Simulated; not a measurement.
**Magnetic state of GdGe from several starts**

Aim: find out whether GdGe carries moments, and which collinear order costs least.

Method: LDA with U = 6 eV on Gd f; plane-wave spin-polarised DFT, collinear, default PAW files, self-consistent single point.

**1. The starting structure**

It takes space group Cmcm (No. 63, orthorhombic). The conventional cell has a = 4.293 Å, b = 10.872 Å, c = 4.002 Å, α = 90.00°, β = 90.00°, γ = 90.00°. Gd has 7 Ge at 3.01 to 3.22 Å nearest. Nearest to Ge lie 2 Ge at 2.66 Å and 7 Gd at 3.01 to 3.22 Å. Farther neighbours are not listed.

**2. Run 1 (ferro ++)**

The first start has every moment pointing the same way.

Input file input.yaml:

```yaml
crystal:
  lattice:
    - [2.1467476083, -5.4358715567, 0.0]
    - [2.1467476083, 5.4358715567, 0.0]
    - [0.0, 0.0, 4.00180246]
  atoms:
    - { symbol: Gd, position: [0.14087884, 0.85912116, 0.25], spin: 7.0 }
    - { symbol: Gd, position: [0.85912116, 0.14087884, 0.75], spin: 7.0 }
    - { symbol: Ge, position: [0.41955526, 0.58044474, 0.25] }
    - { symbol: Ge, position: [0.58044474, 0.41955526, 0.75] }
magnetization:
  spin_polarized: true
kpoints:
  mp_grid: { grid: [8, 8, 8] }
hamiltonian:
  xc: lda
  hubbard: { sites: [{ species: Gd, l: f, u_eff: 6.0 }] }
scf:
  occupations: { method: fermi_dirac, width: 0.05 }
  lower_state_search: "off"
checkpoint:
  write: ground.run
  compress: false
  write_wavefunctions: false
  write_every: 100000
```

Command:

```bash
$ dft run input.yaml --threads 2 --pin off --max-ram 5120MiB --backend cpu --events-out ev --progress --plain --runs-dir out
```

Numbers of over 12 decimals in the logs are rounded to 6 here.

The program printed:

```text
Gd: projections on atomic orbitals take those of the free atom [Kr 4d10] 4f7 5s2 5p6 5d1 6s2, of charge +0.00 (hamiltonian.pseudopotentials.projection_atoms); the dataset's partial waves leave at most 2.5e-4 of an orbital's norm unspanned inside its sphere
Ge: projections on atomic orbitals take those of the free atom [Ar] 3d10 4s2 4p2, of charge +0.00 (hamiltonian.pseudopotentials.projection_atoms); the dataset's partial waves leave at most 1.2e-6 of an orbital's norm unspanned inside its sphere
Engine: dft, aarch64-unknown-linux-gnu
Pseudopotentials: kind: paw
Pseudopotential: Gd, paw, valence charge 18, recommended cutoff 420 eV (normal), Gd.paw
Pseudopotential: Ge, paw, valence charge 14, recommended cutoff 420 eV (normal), Ge.paw
Functional definition: SPW92
  exchange = slater_x
  correlation = pw_c
Crystal: 4 atoms, lattice volume = 93.398 Å³
Basis set: ecut = 420 eV, 1837 PW (Γ)
Bands: 47, of which v1, the nominal top of the filled ones, is band 32 counted from 1 (31 counted from 0)
Symmetry: 8 space group operations
Space group: Cmcm (ITA 63), of the structure as read, at distance tolerance 4.5e-5 Å
Magnetic group: BNS 63.457 (UNI 555), of the structure as read, at distance tolerance 4.5e-5 Å
k-points: 105 of 512
Non-local potential: Gd, projectors of the file, l = 0: 3, l = 1: 2, l = 2: 2, l = 3: 3
Non-local potential: Ge, projectors of the file, l = 0: 2, l = 1: 2, l = 2: 3, l = 3: 1
PAW form: soft (Blöchl's): semilocal exchange-correlation on the pseudo side does not see the compensation charge
PAW frozen core: Gd, regenerated for the run's functional, and the local potential with it (the file was generated under x = pbe(κ = 0.804, μ = 0.219515), c = pbe(β = 0.066725))
PAW frozen core: Ge, regenerated for the run's functional, and the local potential with it (the file was generated under x = pbe(κ = 0.804, μ = 0.219515), c = pbe(β = 0.066725))
PAW one-centre angular grid: Gd, 590 points (default); XC on 64 Gauss nodes
PAW one-centre angular grid: Ge, 590 points (default); XC on 64 Gauss nodes
Initial density: superposition of atomic densities (chi_scale 0.1, normalization cell, long waves kept (reshape's long-wave potential 0.01 eV rms))
Starting moments: Σ|m| = 14 μB on 2 of 4 sites
Initial wavefunctions: pseudopotential atomic-orbital guess
Functional: x = slater, c = lda
SCF iter   1: F=—  HF=-26683.934075 eV  |F-HF|=—  |Δ(HF+E_count)|=         —  Δρ=2.45e-1 (↑2.12e-1 ↓2.45e-1)  dr2=3.48e0  dr2_m=4.42e1  M=15.385 μB ∫|m|=15.595 μB  β_m=1.00  ethr=3.10e-3  ⟨swp⟩=5.8  Hψ=33583  notcnv=0  defer=17
preconditioner: auto → Kerker (q_TF=auto, 2.562 Å⁻¹)  [metal: Δε(μ)=0.002 eV  Ē_g=16.159 eV  σ=0.050 eV  W_gap=0.01  n_scr=26 (ndim 8)  ℏωp=29.8 eV  f_vac=0.000  D(μ)=2.38/eV (n_scr^D=12)]
spin=Collinear: Kerker preconditioning applied to the charge; magnetization (m = ρ↑ − ρ↓) channel mixes plain (no charge-response kernel on spin).
SCF iter   2: F=—  HF=-26675.938365 eV  |F-HF|=—  |Δ(HF+E_count)|=    8.00e0  Δρ=2.98e-2 (↑1.60e-2 ↓2.98e-2)  dr2=1.77e0  dr2_m=1.80e-1  M=14.949 μB ∫|m|=15.186 μB  β_m=0.30  ethr=3.10e-3  ⟨swp⟩=2.0  Hψ=20778  notcnv=0  defer=646
SCF iter   3: F=—  HF=-26683.115202 eV  |F-HF|=—  |Δ(HF+E_count)|=    7.18e0  Δρ=1.47e-2 (↑1.47e-2 ↓1.37e-2)  dr2=8.06e-2  dr2_m=1.60e-1  M=14.886 μB ∫|m|=15.084 μB  β_m=0.30  ethr=2.76e-3  ⟨swp⟩=2.8  Hψ=19652  notcnv=0  defer=671
SCF iter   4: F=—  HF=-26685.857423 eV  |F-HF|=—  |Δ(HF+E_count)|=    2.74e0  Δρ=1.07e-2 (↑1.07e-2 ↓8.45e-3)  dr2=1.49e-2  dr2_m=7.57e-2  M=14.839 μB ∫|m|=15.022 μB  β_m=0.30  ethr=1.26e-4  ⟨swp⟩=3.2  Hψ=22122  notcnv=0  defer=617
SCF iter   5: F=—  HF=-26687.179292 eV  |F-HF|=—  |Δ(HF+E_count)|=    1.32e0  Δρ=7.36e-3 (↑7.36e-3 ↓5.27e-3)  dr2=6.26e-3  dr2_m=3.32e-2  M=14.805 μB ∫|m|=14.979 μB  β_m=0.30  ethr=2.33e-5  ⟨swp⟩=2.8  Hψ=21184  notcnv=0  defer=614
SCF iter   6: F=—  HF=-26687.821932 eV  |F-HF|=—  |Δ(HF+E_count)|=   6.43e-1  Δρ=4.07e-3 (↑4.04e-3 ↓4.07e-3)  dr2=2.95e-4  dr2_m=1.40e-2  M=14.784 μB ∫|m|=14.951 μB  β_m=0.30  ethr=9.79e-6  ⟨swp⟩=2.5  Hψ=19483  notcnv=0  defer=614
SCF iter   7: F=—  HF=-26688.140495 eV  |F-HF|=—  |Δ(HF+E_count)|=   3.19e-1  Δρ=3.03e-3 (↑3.03e-3 ↓2.64e-3)  dr2=4.76e-4  dr2_m=6.78e-3  M=14.764 μB ∫|m|=14.926 μB  β_m=0.30  ethr=4.60e-7  ⟨swp⟩=3.0  Hψ=21176  notcnv=0  defer=614
SCF iter   8: F=—  HF=-26688.300118 eV  |F-HF|=—  |Δ(HF+E_count)|=   1.60e-1  Δρ=2.14e-3 (↑2.14e-3 ↓1.79e-3)  dr2=4.90e-4  dr2_m=3.21e-3  M=14.748 μB ∫|m|=14.906 μB  β_m=0.30  ethr=4.60e-7  ⟨swp⟩=2.3  Hψ=18304  notcnv=0  defer=614
SCF iter   9: F=—  HF=-26688.381260 eV  |F-HF|=—  |Δ(HF+E_count)|=   8.11e-2  Δρ=1.61e-3 (↑1.13e-3 ↓1.61e-3)  dr2=1.29e-3  dr2_m=1.19e-3  M=14.736 μB ∫|m|=14.890 μB  β_m=0.30  ethr=4.60e-7  ⟨swp⟩=3.1  Hψ=21877  notcnv=0  defer=614
SCF iter  10: F=—  HF=-26688.419596 eV  |F-HF|=—  |Δ(HF+E_count)|=   3.83e-2  Δρ=1.22e-3 (↑8.77e-4 ↓1.22e-3)  dr2=8.10e-4  dr2_m=6.88e-4  M=14.727 μB ∫|m|=14.879 μB  β_m=0.30  ethr=4.60e-7  ⟨swp⟩=2.1  Hψ=18128  notcnv=0  defer=610
SCF iter  11: F=—  HF=-26688.440290 eV  |F-HF|=—  |Δ(HF+E_count)|=   2.07e-2  Δρ=1.14e-3 (↑1.14e-3 ↓7.84e-4)  dr2=3.48e-4  dr2_m=7.06e-4  M=14.719 μB ∫|m|=14.870 μB  β_m=0.30  ethr=4.60e-7  ⟨swp⟩=2.9  Hψ=19946  notcnv=0  defer=602
SCF iter  12: F=—  HF=-26688.449851 eV  |F-HF|=—  |Δ(HF+E_count)|=   9.56e-3  Δρ=8.00e-4 (↑8.00e-4 ↓5.91e-4)  dr2=1.61e-4  dr2_m=3.71e-4  M=14.713 μB ∫|m|=14.862 μB  β_m=0.30  ethr=4.60e-7  ⟨swp⟩=2.4  Hψ=18157  notcnv=0  defer=596
Mixer restart at iter 12: flushing history
spin-set hold released at iteration 12 (site moments contracting): the magnetisation degrees of freedom join the quasi-Newton model from the next iteration; the mixer history was flushed
SCF iter  13: F=—  HF=-26688.454339 eV  |F-HF|=—  |Δ(HF+E_count)|=   4.49e-3  Δρ=4.94e-4 (↑4.94e-4 ↓4.36e-4)  dr2=3.61e-5  dr2_m=1.77e-4  M=14.708 μB ∫|m|=14.856 μB  β_m=0.60  ethr=2.52e-7  ⟨swp⟩=2.1  Hψ=15574  notcnv=0  defer=583
SCF iter  14: F=—  HF=-26688.459019 eV  |F-HF|=—  |Δ(HF+E_count)|=   4.68e-3  Δρ=1.28e-4 (↑9.63e-5 ↓1.28e-4)  dr2=1.74e-5  dr2_m=8.46e-6  M=14.695 μB ∫|m|=14.840 μB  β_m=0.56  ethr=5.64e-8  ⟨swp⟩=2.1  Hψ=18427  notcnv=0  defer=579
SCF iter  15: F=—  HF=-26688.459041 eV  |F-HF|=—  |Δ(HF+E_count)|=   2.17e-5  Δρ=7.11e-5 (↑7.11e-5 ↓6.86e-5)  dr2=1.10e-5  dr2_m=3.38e-6  M=14.693 μB ∫|m|=14.837 μB  β_m=0.78  ethr=2.71e-8  ⟨swp⟩=2.1  Hψ=15475  notcnv=0  defer=575
SCF iter  16: F=—  HF=-26688.459044 eV  |F-HF|=—  |Δ(HF+E_count)|=   3.44e-6  Δρ=2.66e-5 (↑1.81e-5 ↓2.66e-5)  dr2=3.27e-6  dr2_m=2.23e-7  M=14.691 μB ∫|m|=14.835 μB  β_m=0.89  ethr=1.72e-8  ⟨swp⟩=2.5  Hψ=12800  notcnv=0  defer=575
SCF iter  17: F=—  HF=-26688.459044 eV  |F-HF|=—  |Δ(HF+E_count)|=   1.00e-7  Δρ=6.30e-6 (↑5.73e-6 ↓6.30e-6)  dr2=4.15e-7  dr2_m=2.83e-9  M=14.690 μB ∫|m|=14.834 μB  β_m=0.95  ethr=5.10e-9  ⟨swp⟩=2.1  Hψ=12406  notcnv=0  defer=575
SCF iter  18: F=—  HF=-26688.459044 eV  |F-HF|=—  |Δ(HF+E_count)|=   6.84e-8  Δρ=4.10e-6 (↑4.10e-6 ↓3.85e-6)  dr2=4.63e-8  dr2_m=1.83e-9  M=14.690 μB ∫|m|=14.834 μB  β_m=0.75  ethr=1.56e-10  ⟨swp⟩=1.7  Hψ=27293  notcnv=0
SCF iter  19: F=-26688.459044 eV  HF=-26688.459044 eV  |F-HF|=1.96e-9  |Δ(HF+E_count)|=   6.40e-8  Δρ=1.64e-6 (↑1.64e-6 ↓1.50e-6)  dr2=2.88e-9  dr2_m=1.73e-9  M=14.690 μB ∫|m|=14.834 μB  ethr=7.24e-11  ⟨swp⟩=3.0  Hψ=20068  notcnv=0
SCF 1 converged in 19 iterations: F = -26688.459044 eV  dr2 = 2.88e-9
  greatest PAW one-centre occupation: 0.998 electrons in one spin orbital (limit 2), on the Ge atom at site 3 (counted from 0), in its partial waves of l = 2
SCF converged after 19 iterations
Magnetization: 14.6898 μB (39.3449 up, 24.6551 down)
Absolute magnetization: 14.8314 μB (∫|ρ↑−ρ↓|, with the PAW one-centre terms)
Spin contamination: 0.0223 ħ² per cell (⟨S²⟩ above its minimum at these occupations)
Per-site moments (μB) at R_I (Å): [(7.138423, 1.240508), (7.138423, 1.240508), (-0.027609, 1.096283), (-0.027609, 1.096283)]
Free energy (F): -26688.459044 eV
Harris-Foulkes:  -26688.459044 eV  (|F-HF|=1.96e-9)
Internal energy: -26688.439336 eV  (E = F + TS)
E sigma→0 (E₀):  -26688.449190 eV
Entropy (-TS):   -0.019708 eV (-4.927 meV/atom)
Fermi energy:    12.905776 eV
--- Per-component energies (eV) ---
  E_band       = -257.772207
  E_kinetic    = 1037.980946
  E_local      = -8325.184933  (includes V_loc(G=0)·N_el)
  E_nonlocal   = 1424.484836
  E_hartree    = 3566.358879
  E_xc         = -617.639802
  E_vxc        = -641.096541  (∫ρ·V_xc dr)
  E_hubbard    = 0.124838  (on-site DFT+U / exact-exchange correction)
  E_vhub       = -41.822066  (the Hubbard potential's part of the band-sum identity)
  E_paw        = -16369.307722  (= ΣΔE_a)
  E_vpaw       = -844.850602  (= ΣTr[D̂ρ^β])
  E_aug_tail   = 0.000552  (compensation charges beyond the density's cutoff)
  E_ewald      = -7411.631648
  E_core_change = 6.374719  (= ΣΔE_core)
  E_smearing   = -0.019708  (= −TS)
  E_closure    = 0.000000  (closes the sum)
  Σ components = -26688.459044   (vs F -26688.459044, Δ=0.00e0)
Occupation matrices written to <dir>
```

Wall time 50 s (2 threads of Arm Neoverse V2, shared host); peak memory 1 GiB; 90 s of CPU time.

The column dr2 measures how far the density is from self-consistency, as an energy; F and HF (Harris–Foulkes) agree once it is small.

Site moment by atom:

```
atom  site moment (μB)
 Gd1              7.14
 Gd2              7.14
 Ge3             -0.03
 Ge4             -0.03
```

The run ends ferromagnetic, with moments up to 7.14 μB.

**3. Start 2: antiferro +−**

Now an order with opposed moments, at the same cutoff and smearing.

input.yaml, as its differences from that of step 2:

```diff
@@ -7,3 +7,3 @@
     - { symbol: Gd, position: [0.14087884, 0.85912116, 0.25], spin: 7.0 }
-    - { symbol: Gd, position: [0.85912116, 0.14087884, 0.75], spin: 7.0 }
+    - { symbol: Gd, position: [0.85912116, 0.14087884, 0.75], spin: -7.0 }
     - { symbol: Ge, position: [0.41955526, 0.58044474, 0.25] }
```

The program printed:

```text
[...]
Crystal: 4 atoms, lattice volume = 93.398 Å³
Basis set: ecut = 420 eV, 1837 PW (Γ)
Bands: 47, of which v1, the nominal top of the filled ones, is band 32 counted from 1 (31 counted from 0)
Symmetry: 4 space group operations
[...]
k-points: 105 of 512 (time reversal used)
[...]
Starting moments: Σ|m| = 14 μB on 2 of 4 sites
Starting magnetic order: antiferromagnet; an inversion exchanges its spin sublattices: spin-degenerate at every k-point
[...]
SCF iter   1: F=—  HF=-26684.103429 eV  |F-HF|=—  |Δ(HF+E_count)|=         —  Δρ=2.29e-1 (↑2.29e-1 ↓2.29e-1)  dr2=3.73e0  dr2_m=4.44e1  M=-0.000 μB ∫|m|=15.147 μB  β_m=1.00  ethr=3.10e-3  ⟨swp⟩=5.3  Hψ=32782  notcnv=0  defer=336
[...]
SCF iter  16: F=-26688.432340 eV  HF=-26688.432340 eV  |F-HF|=4.27e-8  |Δ(HF+E_count)|=   2.52e-7  Δρ=3.95e-6 (↑3.95e-6 ↓3.95e-6)  dr2=3.83e-8  dr2_m=6.78e-9  M=-0.000 μB ∫|m|=14.519 μB  ethr=1.56e-10  ⟨swp⟩=3.0  Hψ=22526  notcnv=0
SCF 1 converged in 16 iterations: F = -26688.432340 eV  dr2 = 3.83e-8
[...]
SCF converged after 16 iterations
Magnetization: -0.0000 μB (32.0000 up, 32.0000 down)
Absolute magnetization: 14.5198 μB (∫|ρ↑−ρ↓|, with the PAW one-centre terms)
[...]
Per-site moments (μB) at R_I (Å): [(7.093823, 1.240508), (-7.093823, 1.240508), (0.00641919, 1.096283), (-0.00641919, 1.096283)]
Free energy (F): -26688.432340 eV
[...]
Internal energy: -26688.412438 eV  (E = F + TS)
E sigma→0 (E₀):  -26688.422389 eV
Entropy (-TS):   -0.019902 eV (-4.976 meV/atom)
Fermi energy:    12.886288 eV
[...]
Occupation matrices written to <dir>
```

The job ended after 72 s (2 threads; peak memory 1.1 GiB).

Site moment by atom:

```
atom  site moment (μB)
 Gd1              7.09
 Gd2             -7.09
 Ge3              0.01
 Ge4             -0.01
```

The run ends antiferromagnetic, with moments up to 7.09 μB, 6.68 meV an atom above the first run in free energy.

**4. Order 3, typed as antiferro q=(1/2,1/2,0) +−−+**

Wavevectors q are in fractions of the reciprocal vectors of the first cell as typed.

The cell is doubled to 8 atoms to hold this order.

input.yaml, the sections that differ from step 3:

```yaml
crystal:
  lattice:
    - [4.2934952166, -10.8717431134, 0.0]
    - [4.2934952166, 0.0, 0.0]
    - [0.0, 0.0, 4.00180246]
  atoms:
    - { symbol: Gd, position: [0.64087884, 0.85912116, 0.25], spin: 7.0 }
    - { symbol: Gd, position: [0.14087884, 0.85912116, 0.25], spin: -7.0 }
    - { symbol: Gd, position: [0.35912116, 0.14087884, 0.75], spin: -7.0 }
    - { symbol: Gd, position: [0.85912116, 0.14087884, 0.75], spin: 7.0 }
    - { symbol: Ge, position: [0.91955526, 0.58044474, 0.25] }
    - { symbol: Ge, position: [0.41955526, 0.58044474, 0.25] }
    - { symbol: Ge, position: [0.08044474, 0.41955526, 0.75] }
    - { symbol: Ge, position: [0.58044474, 0.41955526, 0.75] }
kpoints:
  mp_grid: { grid: [4, 8, 8] }
# magnetization, hamiltonian, scf, checkpoint: as in step 3
```

The program printed:

```text
[...]
Crystal: 8 atoms, lattice volume = 186.795 Å³
Basis set: ecut = 420 eV, 3659 PW (Γ)
Bands: 94, of which v1, the nominal top of the filled ones, is band 64 counted from 1 (63 counted from 0)
Symmetry: 8 space group operations
[...]
k-points: 65 of 256
[...]
Starting moments: Σ|m| = 28 μB on 4 of 8 sites
[...]
Per-site moments (μB) at R_I (Å): [(7.136803, 1.240508), (-7.136803, 1.240508), (-7.136803, 1.240508), (7.136803, 1.240508), (-0.012116, 1.096283), (0.012116, 1.096283), (0.012116, 1.096283), (-0.012116, 1.096283)]
Free energy (F): -53376.914335 eV
[...]
Internal energy: -53376.869215 eV  (E = F + TS)
E sigma→0 (E₀):  -53376.891775 eV
Entropy (-TS):   -0.045120 eV (-5.640 meV/atom)
Fermi energy:    12.955063 eV
[...]
Occupation matrices written to <dir>
[key lines of the parts left out:]
SCF converged after 19 iterations
Magnetization: 0.0000 μB (64.0000 up, 64.0000 down)
```

The job ended after 81 s (2 threads; peak memory 1.9 GiB; 2.6 min of CPU time).

Site moment by atom:

```
atom  site moment (μB)
 Gd1              7.14
 Gd2             -7.14
 Gd3             -7.14
 Gd4              7.14
 Ge5             -0.01
 Ge6              0.01
 Ge7              0.01
 Ge8             -0.01
```

The run ends antiferromagnetic, with moments up to 7.14 μB, 0.469 meV an atom above the first run in free energy.

**5. Start 4: antiferro q=(0,0,1/2) +−+−**

The density is converged from the given moments; the state reached depends on that start.

The cell is doubled to 8 atoms to hold this order.

This run holds the same structure in another cell (a 11.689 → 5.844 Å, b 4.293 → 5.844 Å, c 4.002 → 8.004 Å, γ 68.4 → 136.9°).

input.yaml, the sections that differ from step 4:

```yaml
crystal:
  lattice:
    - [2.1467476083, -5.4358715567, 0.0]
    - [2.1467476083, 5.4358715567, 0.0]
    - [0.0, 0.0, 8.00360492]
  atoms:
    - { symbol: Gd, position: [0.14087884, 0.85912116, 0.125], spin: 7.0 }
    - { symbol: Gd, position: [0.14087884, 0.85912116, 0.625], spin: -7.0 }
    - { symbol: Gd, position: [0.85912116, 0.14087884, 0.375], spin: 7.0 }
    - { symbol: Gd, position: [0.85912116, 0.14087884, 0.875], spin: -7.0 }
    - { symbol: Ge, position: [0.41955526, 0.58044474, 0.125] }
    - { symbol: Ge, position: [0.41955526, 0.58044474, 0.625] }
    - { symbol: Ge, position: [0.58044474, 0.41955526, 0.375] }
    - { symbol: Ge, position: [0.58044474, 0.41955526, 0.875] }
kpoints:
  mp_grid: { grid: [8, 8, 4] }
# magnetization, hamiltonian, scf, checkpoint: as in step 4
```

The program printed:

```text
[...]
Crystal: 8 atoms, lattice volume = 186.795 Å³
Basis set: ecut = 420 eV, 3679 PW (Γ)
Bands: 94, of which v1, the nominal top of the filled ones, is band 64 counted from 1 (63 counted from 0)
Symmetry: 4 space group operations
[...]
k-points: 78 of 256
[...]
Starting moments: Σ|m| = 28 μB on 4 of 8 sites
[...]
Per-site moments (μB) at R_I (Å): [(7.130886, 1.240508), (-7.130886, 1.240508), (7.130886, 1.240508), (-7.130886, 1.240508), (-0.00960978, 1.096283), (0.00960978, 1.096283), (-0.00960978, 1.096283), (0.00960978, 1.096283)]
Free energy (F): -53376.920357 eV
[...]
Internal energy: -53376.892343 eV  (E = F + TS)
E sigma→0 (E₀):  -53376.906350 eV
Entropy (-TS):   -0.028014 eV (-3.502 meV/atom)
Fermi energy:    12.906679 eV
[...]
Occupation matrices written to <dir>
[key lines of the parts left out:]
SCF converged after 17 iterations
Magnetization: 0.0000 μB (64.0000 up, 64.0000 down)
```

It took 59 s on 2 threads; peak memory 2.2 GiB.

The run ends antiferromagnetic, with moments up to 7.13 μB, 0.284 meV an atom below the first run in free energy.

**6. Start 5: antiferro q=(1/2,1/2,0) +−+−**

The density is converged from the given moments; the state reached depends on that start.

This order needs a doubled cell of 8 atoms.

input.yaml, the sections that differ from step 5:

```yaml
crystal:
  lattice:
    - [4.2934952166, -10.8717431134, 0.0]
    - [4.2934952166, 0.0, 0.0]
    - [0.0, 0.0, 4.00180246]
  atoms:
    - { symbol: Gd, position: [0.64087884, 0.85912116, 0.25], spin: 7.0 }
    - { symbol: Gd, position: [0.14087884, 0.85912116, 0.25], spin: -7.0 }
    - { symbol: Gd, position: [0.35912116, 0.14087884, 0.75], spin: 7.0 }
    - { symbol: Gd, position: [0.85912116, 0.14087884, 0.75], spin: -7.0 }
    - { symbol: Ge, position: [0.91955526, 0.58044474, 0.25] }
    - { symbol: Ge, position: [0.41955526, 0.58044474, 0.25] }
    - { symbol: Ge, position: [0.08044474, 0.41955526, 0.75] }
    - { symbol: Ge, position: [0.58044474, 0.41955526, 0.75] }
kpoints:
  mp_grid: { grid: [4, 8, 8] }
# magnetization, hamiltonian, scf, checkpoint: as in step 5
```

The program printed:

```text
[...]
Crystal: 8 atoms, lattice volume = 186.795 Å³
Basis set: ecut = 420 eV, 3659 PW (Γ)
Bands: 94, of which v1, the nominal top of the filled ones, is band 64 counted from 1 (63 counted from 0)
Symmetry: 8 space group operations
[...]
k-points: 65 of 256
[...]
Starting moments: Σ|m| = 28 μB on 4 of 8 sites
[...]
Per-site moments (μB) at R_I (Å): [(7.087957, 1.240508), (-7.087957, 1.240508), (7.087957, 1.240508), (-7.087957, 1.240508), (0.018316, 1.096283), (-0.018316, 1.096283), (0.018316, 1.096283), (-0.018316, 1.096283)]
Free energy (F): -53376.857098 eV
[...]
Internal energy: -53376.818135 eV  (E = F + TS)
E sigma→0 (E₀):  -53376.837617 eV
Entropy (-TS):   -0.038963 eV (-4.870 meV/atom)
Fermi energy:    12.882053 eV
[...]
Occupation matrices written to <dir>
[key lines of the parts left out:]
SCF converged after 17 iterations
Magnetization: 0.0000 μB (64.0000 up, 64.0000 down)
```

Elapsed: 66 s, on 2 threads; peak memory 1.9 GiB; 2.2 min of CPU time.

The run ends antiferromagnetic, with moments up to 7.09 μB, 7.62 meV an atom above the first run in free energy.

(Part 1 of 2 ends here.)

[Logs and program files are shortened in this print: banners, set-up blocks, solver, clock and traceback lines can be left out without a mark of their own.]

[Logs are printed without paths, hosts, clocks, repeated set-up lines and the standing remarks that a program may print on its own settings, such as how far it seeks lower states.]

[Hosts, paths, dates, database ids (printed as entryN), source tags and the programs' standing remarks are cut or masked in the printed files.]

[Where a cell is said to come from a database of computed structures, the database is the Materials Project.]
